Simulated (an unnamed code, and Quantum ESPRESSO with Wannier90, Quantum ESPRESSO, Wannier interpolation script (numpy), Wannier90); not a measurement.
**Ni: Hall conductivities by two programs**

Aim: run one cell of Ni through two programs and see how far the Hall conductivities agree.

Program: unnamed code, and Quantum ESPRESSO with Wannier90. Level of theory: PBE, plane waves, spinors with spin–orbit coupling; Wannier interpolation. Results are calculated unless marked as measured.

**What experiment says.** Anomalous Hall conductivity: -646 S/cm (counted along the magnetisation); bulk nickel, as quoted in X. Wang, D. Vanderbilt, J. R. Yates and I. Souza, arXiv:0708.0858 (2007), Table II.

Report form: the programs' logs are mostly left out.

### Step 1. Starting point

The structure is cubic, space group Fm-3m (No. 225). The conventional cell has a = 3.524 Å, b = 3.524 Å, c = 3.524 Å, α = 90.00°, β = 90.00°, γ = 90.00°. Nearest to Ni lie 12 Ni at 2.49 Å.

The cell is taken from the Crystallography Open Database. 

### Step 2. SCF on spinors, the unnamed code

Without spin–orbit coupling the anomalous Hall conductivity of a collinear magnet vanishes, so the run uses two-component states. It also sets the energy scale for the windows of the Wannier step. With the coupling on, the direction of the moments lowers the symmetry and decides which components may be finite. A path through the zone is solved too, as a test for the model.

Starting order: parallel moments, majority spin along (0.00, 0.00, 1.00).

File input.yaml:

```yaml
crystal:
  lattice:
    - [0.0, 1.761935, 1.761935]
    - [1.761935, 0.0, 1.761935]
    - [1.761935, 1.761935, 0.0]
  atoms:
    - { symbol: Ni, position: [0.0, 0.0, 0.0], spin: 1.0, spin_axis: [0.0, 0.0, 1.0] }
kpoints:
  mp_grid: { grid: [10, 10, 10] }
  band_path:
    path:
      - [0.0, 0.0, 0.0]
      - [0.5, 0.0, 0.5]
      - [0.625, 0.25, 0.625]
      - [0.375, 0.375, 0.75]
      - [0.0, 0.0, 0.0]
      - [0.5, 0.5, 0.5]
    npoints: 15
scf:
  occupations: { method: fermi_dirac, width: 0.05 }
  n_extra_bands: 10
  max_iter: 120
hamiltonian:
  xc: pbe
  pseudopotentials: { kind: nc_fr }
magnetization:
  noncollinear: true
  spin_orbit: true
basis:
  ecutwfc: 1070.0
output:
  write_bands: true
  eigenvalues: true
checkpoint:
  write: ck
```

Run with:

```sh
$ dft run input.yaml --threads 2 --pin off --max-ram 6144MiB --backend cpu --events-out ev --progress --plain --runs-dir out
```

It took 23 s on 2 threads of Arm Neoverse V2, shared host; peak memory 0.39 GiB; 45 s of CPU time.

Read from the output:

| Quantity | Value |
| --- | --- |
| Fermi energy | 18.50 eV |
| magnetization | 0.7236 μB |

The run ends ferromagnetic, in the typed pattern.

The cutoff lies under the one recommended for these potentials, to save time; total energies need not be converged at it.

### Step 3. Overlaps and projections

Hall sums need up to millions of k-points, far too many to solve directly. Wannier functions carry the Hamiltonian from a coarse mesh to any point. States in the frozen window are kept exactly on the mesh, and the wide outer window gives the s and p orbitals states to project on.

Trial orbitals: Ni 4s, Ni 4p and Ni 3d (18 spinor functions). The windows are counted from the Fermi energy of the run before: outer to 48.0 eV above it, frozen to 3.0 eV.

input.yaml, the sections that differ from step 2:

```yaml
kpoints:
  mp_grid: { grid: [10, 10, 10] }
checkpoint:
  read: ck
  post_process_only: true
output:
  wannier:
    kmesh: [7, 7, 7]
    projections:
      - { species: Ni, l: s, shell: 4 }
      - { species: Ni, l: p, shell: 4 }
      - { species: Ni, l: d, shell: 3 }
    seedname: w
    disentanglement:
      window: [9.21, 66.5]
      frozen_window: [9.21, 21.5]
      conv_tol: 1.0e-07
      mix: 1.0
    minimise: true
    conv_tol: 1.0e-05
    max_iter: 1500
    write_tb: true
    ahc: { kmesh: [21, 21, 21], sigma_tolerance_s_per_cm: 10.0 }
# crystal, scf, hamiltonian, magnetization, basis: as in step 2
```

Elapsed: 2.7 min, on 2 threads; peak memory 1 GiB; 5.4 min of CPU time.

Read from the output:

| Property | Result |
| --- | --- |
| gauge-invariant spread | 9.517 Å² |
| total spread | 12.21 Å² |
| line searches of the spread | 48 |
| subspace iterations | 41 |
| mean miss of frozen states between mesh points | 0.007136 eV |

The run warns that some states missed the solver's threshold; the test on the path below shows whether that reached the model.

### Step 4. Sums over the zone

The Berry curvature peaks sharply where spin–orbit coupling splits states near the Fermi energy, so the sum is repeated on finer meshes, and a temperature smooths the occupation step.

A script picks the subspace from the projections, lowers the spread by a short descent, and takes spin and orbital operators from the orthonormalised projections. Pairs of states closer than 0.02 eV are damped in the spin and orbital sums (the key broadening serves the optics alone). Meshes are rounded to multiples of the Wannier mesh, and the results are averaged over the point group, which imposes its zeros and equalities. The tops of the windows are set anew from the energies on the Wannier mesh. The key l_leaves_out drops the listed p shells from the orbital operator. Vectors are given as (σ_yz, σ_zx, σ_xy). The axis is that of the majority spin, which the programs print as a positive magnetization (up less down electrons); the magnetic moment of electrons points against their spin, so papers that count along it give the other sign.

File berry.in:

```
seed = w
model = projections
fermi_energy = 18.50460
temperature = 100
threads = 2
electrons = 10
moments = 0.000 0.000 0.737
meshes = 35 35 35  70 70 70  105 105 105
reduce_mesh = true
outer_window = 9.21 59.97
frozen_window = 9.21 21.50
subspace_iterations = 15
spread_steps = 150
start = atomic
l_leaves_out = 2  # p shells of the metals
broadening = 0.1
plane = -0.5 -0.5 -0.0  1 0 0  0 1 0
plane_points = 61
node_window = 0.2
node_mesh = 14
tight_binding_limit = true
bands_file = bands.tsv
path = 0 0 0  0.5 0 0.5  0.625 0.25 0.625  0.375 0.375 0.75  0 0 0  0.5 0.5 0.5
check_window = 1.5
```

Run with:

```sh
$ python berry.py berry.in
```

Elapsed: 66 s, on 2 threads; peak memory 0.49 GiB; 1.9 min of CPU time.

The model follows the run's bands within 1.5 eV of the Fermi energy to 12 meV r.m.s. and 102 meV at worst, inside the 50 and 400 meV that were set as limits.

On the meshes from coarse to fine the Hall conductivity along the spin axis at 100 K reads 2406, 2797 and 2347 S/cm. The last step changes it by about 19 %, so the sum is not converged.

On the meshes from coarse to fine the spin Hall component z:xy at 100 K reads 1386, 1533 and 1360 (hbar/e) S/cm. The last step changes it by about 13 %, so the sum is not converged.

T = 100 K, mesh [105, 105, 105]. Table of anomalous Hall conductivity, xy by shift of the Fermi energy, zero at the neutral filling:

| shift of the Fermi energy (eV) | anomalous Hall conductivity, xy (S/cm) |
| --- | --- |
| -1.50 | -1350 |
| -1.35 | -458 |
| -1.20 | -876 |
| -1.05 | -1492 |
| -0.95 | -2075 |
| -0.80 | -2764 |
| -0.65 | -1380 |
| -0.50 | -433 |
| -0.35 | -87.9 |
| -0.20 | 398 |
| -0.05 | 2441 |
| 0.00 | 2348 |
| 0.05 | 1916 |
| 0.20 | 1330 |
| 0.35 | 637 |
| 0.50 | 276 |
| 0.65 | 187 |
| 0.80 | 138 |
| 0.95 | 106 |
| 1.05 | 90.3 |
| 1.20 | 72.8 |
| 1.35 | 59.9 |
| 1.50 | 50.1 |

T = 100 K, mesh [105, 105, 105]. The spin Hall conductivity, z:xy by shift of the Fermi energy, zero at the neutral filling:

shift of the Fermi energy (eV), spin Hall conductivity, z:xy ((hbar/e) S/cm) and a bar from the least value:
```
    -1.50       -596 #
    -1.40       -677 
    -1.30       -353 #####
    -1.20       -221 #######
    -1.10       -169 #######
    -1.00        185 #############
    -0.90       1045 #########################
    -0.80       1321 #############################
    -0.65        338 ###############
    -0.55        242 ##############
    -0.45        258 ##############
    -0.35        303 ##############
    -0.25        413 ################
    -0.15        651 ####################
    -0.05       1307 #############################
     0.00       1360 ##############################
     0.05       1181 ###########################
     0.15       1020 #########################
     0.25        673 ####################
     0.35        441 ################
     0.45        269 ##############
     0.55        218 #############
     0.65        183 #############
     0.80        148 ############
     0.90        130 ############
     1.00        116 ############
     1.10        105 ############
     1.20         95 ###########
     1.30         86 ###########
     1.40         79 ###########
     1.50         73 ###########
```

### Step 5. SCF on spinors, Quantum ESPRESSO

The second program starts from the same cell and the same pattern of moments (typed as fractions of the valence charge, somewhat larger).

Starting order: parallel moments, majority spin along (0.00, 0.00, 1.00).

File scf.in:

```
&control
  calculation = 'scf', prefix = 'w', outdir = './tmp', pseudo_dir = './pseudo'
/
&system
  ibrav = 0, nat = 1, ntyp = 1
  ecutwfc = 66
  occupations = 'smearing', smearing = 'fd', degauss = 0.003675
  nbnd = 29
  noncolin = .true., lspinorb = .true.
  starting_magnetization(1) = 0.083, angle1(1) = 0.0000, angle2(1) = 0.0000
/
&electrons
  conv_thr = 1e-09, mixing_beta = 0.4, mixing_mode = 'plain', electron_maxstep = 100
/
CELL_PARAMETERS angstrom
 0.00000000 1.76193500 1.76193500
 1.76193500 0.00000000 1.76193500
 1.76193500 1.76193500 0.00000000
ATOMIC_SPECIES
 Ni 1.0 Ni.upf
ATOMIC_POSITIONS crystal
 Ni 0.00000000 0.00000000 0.00000000
K_POINTS automatic
 13 13 13 0 0 0
```

Run with:

```sh
$ OMP_NUM_THREADS=1 mpirun -n 2 pw.x -nk 2 -in scf.in > scf.out
```

This step gave:

| Item | Value |
| --- | --- |
| Fermi energy | 18.46 eV |
| magnetization | 0, 0, 0.63 μB |
| absolute magnetization | 0.73 μB |

The run ends ferromagnetic, in the typed pattern.

### Step 6. States on the Wannier mesh

This interface needs every point of a uniform mesh, without symmetry, and many empty states for the outer window.

File nscf.in:

```
&control
  calculation = 'nscf', prefix = 'w', outdir = './tmp', pseudo_dir = './pseudo', verbosity = 'low'
/
&system
  ibrav = 0, nat = 1, ntyp = 1
  ecutwfc = 66
  occupations = 'smearing', smearing = 'fd', degauss = 0.003675
  nbnd = 46
  noncolin = .true., lspinorb = .true.
  starting_magnetization(1) = 0.083, angle1(1) = 0.0000, angle2(1) = 0.0000
  nosym = .true., noinv = .true.
/
&electrons
  conv_thr = 1e-09, mixing_beta = 0.4, mixing_mode = 'plain', electron_maxstep = 100, diago_full_acc = .true.
/
CELL_PARAMETERS angstrom
 0.00000000 1.76193500 1.76193500
 1.76193500 0.00000000 1.76193500
 1.76193500 1.76193500 0.00000000
ATOMIC_SPECIES
 Ni 1.0 Ni.upf
ATOMIC_POSITIONS crystal
 Ni 0.00000000 0.00000000 0.00000000
K_POINTS crystal
343
 0.0000000000 0.0000000000 0.0000000000 0.00291545
 0.0000000000 0.0000000000 0.1428571429 0.00291545
 0.0000000000 0.0000000000 0.2857142857 0.00291545
 ... (the rest of the uniform mesh)
```

Run with:

```sh
$ OMP_NUM_THREADS=1 mpirun -n 2 pw.x -nk 2 -in nscf.in > nscf.out
```

### Step 7. The interface to Wannier90

Overlaps between neighbouring points give spreads and the position operator; the spin matrices serve the spin current.

File pw2wan.in:

```
&inputpp
  outdir = './tmp', prefix = 'w', seedname = 'w'
  write_mmn = .true., write_amn = .true., write_spn = .true., spn_formatted = .true., write_uHu = .true.
/
```

Run with:

```sh
$ OMP_NUM_THREADS=1 mpirun -n 2 pw2wannier90.x -in pw2wan.in > pw2wannier90.out
```

### Step 8. Wannier90

The subspace is chosen for smoothness across the zone with the frozen states kept; with no localisation steps the functions are the projections of the trial orbitals on that subspace.

File w.win:

```
num_wann = 18
num_bands = 38
exclude_bands = 1-8
dis_win_max = 60.22
dis_froz_max = 21.46
dis_num_iter = 100
dis_conv_tol = 1e-7
dis_mix_ratio = 0.8
num_iter = 0
conv_tol = 1e-6
conv_window = 4
num_print_cycles = 50
guiding_centres = true
spinors = true
spn_formatted = true
write_u_matrices = true
begin projections
f=0.000000,0.000000,0.000000:s;p;d
end projections
begin unit_cell_cart
ang
 0.00000000 1.76193500 1.76193500
 1.76193500 0.00000000 1.76193500
 1.76193500 1.76193500 0.00000000
end unit_cell_cart
begin atoms_frac
Ni 0.00000000 0.00000000 0.00000000
end atoms_frac
mp_grid = 7 7 7
begin kpoints
 0.0000000000 0.0000000000 0.0000000000
 0.0000000000 0.0000000000 0.1428571429
 0.0000000000 0.0000000000 0.2857142857
 ... (the rest of the uniform mesh)
end kpoints
```

Run with:

```sh
$ OMP_NUM_THREADS=1 mpirun -n 2 wannier90.x w > wannier90.out
```

This step gave:

| Item | Value |
| --- | --- |
| gauge-invariant spread | 10.49 Å² |
| diagonal spread | 3.86e-5 Å² |
| off-diagonal spread | 9.593 Å² |
| total spread | 20.08 Å² |

Interpolated by postw90 (geninterp) along a path through the zone, the model misses the run's bands near the Fermi energy by 26 meV r.m.s. (171 meV at most).

### Step 9. Berry-phase sums

The same sums are made on Wannier90's model.

A script takes Wannier90's subspace and gauge as they are, with no iterations of its own, and reads the exact spin matrices. Pairs of states closer than 0.02 eV are damped in the spin and orbital sums (the key broadening serves the optics alone). Meshes are rounded to multiples of the Wannier mesh, and the results are averaged over the point group, which imposes its zeros and equalities. Vectors are given as (σ_yz, σ_zx, σ_xy). The axis is that of the majority spin, which the programs print as a positive magnetization (up less down electrons); the magnetic moment of electrons points against their spin, so papers that count along it give the other sign.

File berry.in:

```
seed = w
model = wannier90
reduce_mesh = true
fermi_energy = 18.46237
temperature = 100
threads = 2
electrons = 10
moments = 0.000 0.000 0.669
meshes = 35 35 35  70 70 70  105 105 105
outer_window = 9.17 60.22
frozen_window = 9.17 21.46
broadening = 0.1
plane = -0.5 -0.5 -0.0  1 0 0  0 1 0
plane_points = 61
node_window = 0.2
node_mesh = 14
```

Run with:

```sh
$ python berry.py berry.in
```

Elapsed: 60 s, on 2 threads; peak memory 0.39 GiB.

The model follows the run's bands within 1.5 eV of the Fermi energy to 26 meV r.m.s. and 171 meV at worst, inside the 50 and 400 meV that were set as limits.

On the meshes from coarse to fine the Hall conductivity along the spin axis at 100 K reads 2247, 3119 and 2277 S/cm. The last step changes it by about 37 %, so the sum is not converged.

On the meshes from coarse to fine the spin Hall component z:xy at 100 K reads 1333, 1614 and 1316 (hbar/e) S/cm. The last step changes it by about 23 %, so the sum is not converged.

### Step 10. Side by side

Potentials: norm-conserving in the unnamed code, norm-conserving in Quantum ESPRESSO (the same PseudoDojo files). Cutoffs 1070 and 898 eV, self-consistent meshes 10×10×10 and 13×13×13, smearing 0.05 and 0.05 eV.

| quantity | unnamed code | Quantum ESPRESSO |
| --- | --- | --- |
| Hall conductivity along the spin axis (S/cm) | 2348 | 2277 |
| spin Hall conductivity ((hbar/e) S/cm) | 1360 | 1316 |
| miss along the path near the Fermi energy, r.m.s. (eV) | 0.01249 | 0.0258 |

The runs together. Table of anomalous Hall conductivity by shift of the Fermi energy, zero at the neutral filling:

| shift of the Fermi energy (eV) | unnamed code (S/cm) | Quantum ESPRESSO (S/cm) |
| --- | --- | --- |
| -1.50 | -1350 | -1454 |
| -1.40 | -417 | -1244 |
| -1.35 | -458 | -735 |
| -1.25 | -668 | -378 |
| -1.20 | -876 | -516 |
| -1.10 | -1250 | -903 |
| -1.00 | -1768 | -1158 |
| -0.95 | -2075 | -1273 |
| -0.85 | -2824 | -2014 |
| -0.75 | -2734 | -3617 |
| -0.70 | -2548 | -3190 |
| -0.60 | -736 | -2276 |
| -0.55 | -552 | -1328 |
| -0.45 | -248 | -511 |
| -0.35 | -87.9 | -179 |
| -0.30 | 58.8 | -19.3 |
| -0.20 | 398 | 425 |
| -0.10 | 1345 | 1427 |
| -0.05 | 2441 | 2255 |
| 0.00 | 2348 | 2277 |
| 0.05 | 1916 | 1820 |
| 0.10 | 1453 | 1750 |
| 0.20 | 1330 | 1174 |
| 0.30 | 836 | 750 |
| 0.35 | 637 | 570 |
| 0.45 | 321 | 291 |
| 0.55 | 239 | 218 |
| 0.60 | 213 | 193 |
| 0.70 | 169 | 154 |
| 0.75 | 152 | 138 |
| 0.85 | 126 | 114 |
| 0.95 | 106 | 96 |
| 1.00 | 97.5 | 88.4 |
| 1.10 | 83.8 | 76.1 |
| 1.20 | 72.8 | 66 |
| 1.25 | 67.9 | 61.5 |
| 1.35 | 59.9 | 54.2 |
| 1.40 | 56.3 | 51 |
| 1.50 | 50.1 | 44.5 |

### Step 11. Outcome

```yaml
hall_conductivity_along_the_spin_axis_dft: 2348 S/cm
hall_conductivity_along_the_spin_axis_quantum_espresso: 2277 S/cm
spin_hall_conductivity_dft: 1360 (hbar/e) S/cm
spin_hall_conductivity_quantum_espresso: 1316 (hbar/e) S/cm
```

What this shows: The Hall conductivities, 2348 and 2277, differ by 3.0 % of the larger, which lies inside the last mesh step of the sums (842), so no difference between the programs is shown. The spin Hall conductivities, 1360 and 1316, differ by 3.2 % of the larger, which lies inside the last mesh step of the sums (298), so no difference between the programs is shown. In doubt for the unnamed code: the Hall value (not converged in the mesh) and the spin Hall value (not converged in the mesh). A shift of the Fermi energy by ±0.1 eV moves the largest component of the unnamed-code model between 1345 and 2441 S/cm, so doping, disorder or another functional can change it much. In doubt for Quantum ESPRESSO: the Hall value (not converged in the mesh) and the spin Hall value (not converged in the mesh). Over the scan the two curves (xy) lie furthest apart at a shift of -0.60 eV (-736 against -2276), which is 43 % of the larger curve's peak. Both models are summed by one script on like meshes, so this tests the states and the Wannier functions, not the sum. The spin operators differ too: projected for the unnamed code, exact for Quantum ESPRESSO. postw90, at 0 K, on coarse meshes and at the typed Fermi energy, gives a Hall vector of (-2, -2, 704) S/cm on 21×21×21 and a spin Hall component z:xy of 541 on 21×21×21; sums at 0 K on such meshes scatter widely, and this one lies far from the dense value. The self-consistent runs give net moments of 0.72 and 0.63 μB a cell. In the results only the spin Hall component with the spin along the moments is given; where spin–orbit splittings are small, it also hangs on the damping of close pairs (0.02 eV here). Only the intrinsic part is computed; wherever there are carriers, scattering adds side-jump and skew parts of either sign. The typed magnetic state was kept.

Computed beside measured (counted along the magnetisation):

| run | computed (S/cm) | measured | ratio |
| --- | --- | --- | --- |
| unnamed code | -2348 | -646 | 3.63 |
| Quantum ESPRESSO | -2277 | -646 | 3.52 |

**Verdict.** The last run gives 3.52 of the measured value, a clear miss. The cited paper computes -2203 S/cm itself, close to the value here, so the miss is not peculiar to this run. The direction of the moments in the measurement isn't matched here. Measured values hold side-jump and skew-scattering parts, disorder and temperature, and differ between samples; the intrinsic part is sensitive to where the functional puts states near the Fermi energy.

[Logs and program files are shortened in this print: banners, set-up blocks, solver, clock and traceback lines can be left out without a mark of their own.]

[Logs are printed without paths, hosts, clocks, repeated set-up lines and the standing remarks that a program may print on its own settings, such as how far it seeks lower states.]

[Hosts, paths, dates, database ids (printed as entryN), source tags and the programs' standing remarks are cut or masked in the printed files.]

[Where a cell is said to come from a database of computed structures, the database is the Materials Project.]

[Lattice constants of own cells that a recipe calls measured were typed without a cited source.]

[This study's Quantum ESPRESSO runs used version 7.5.]
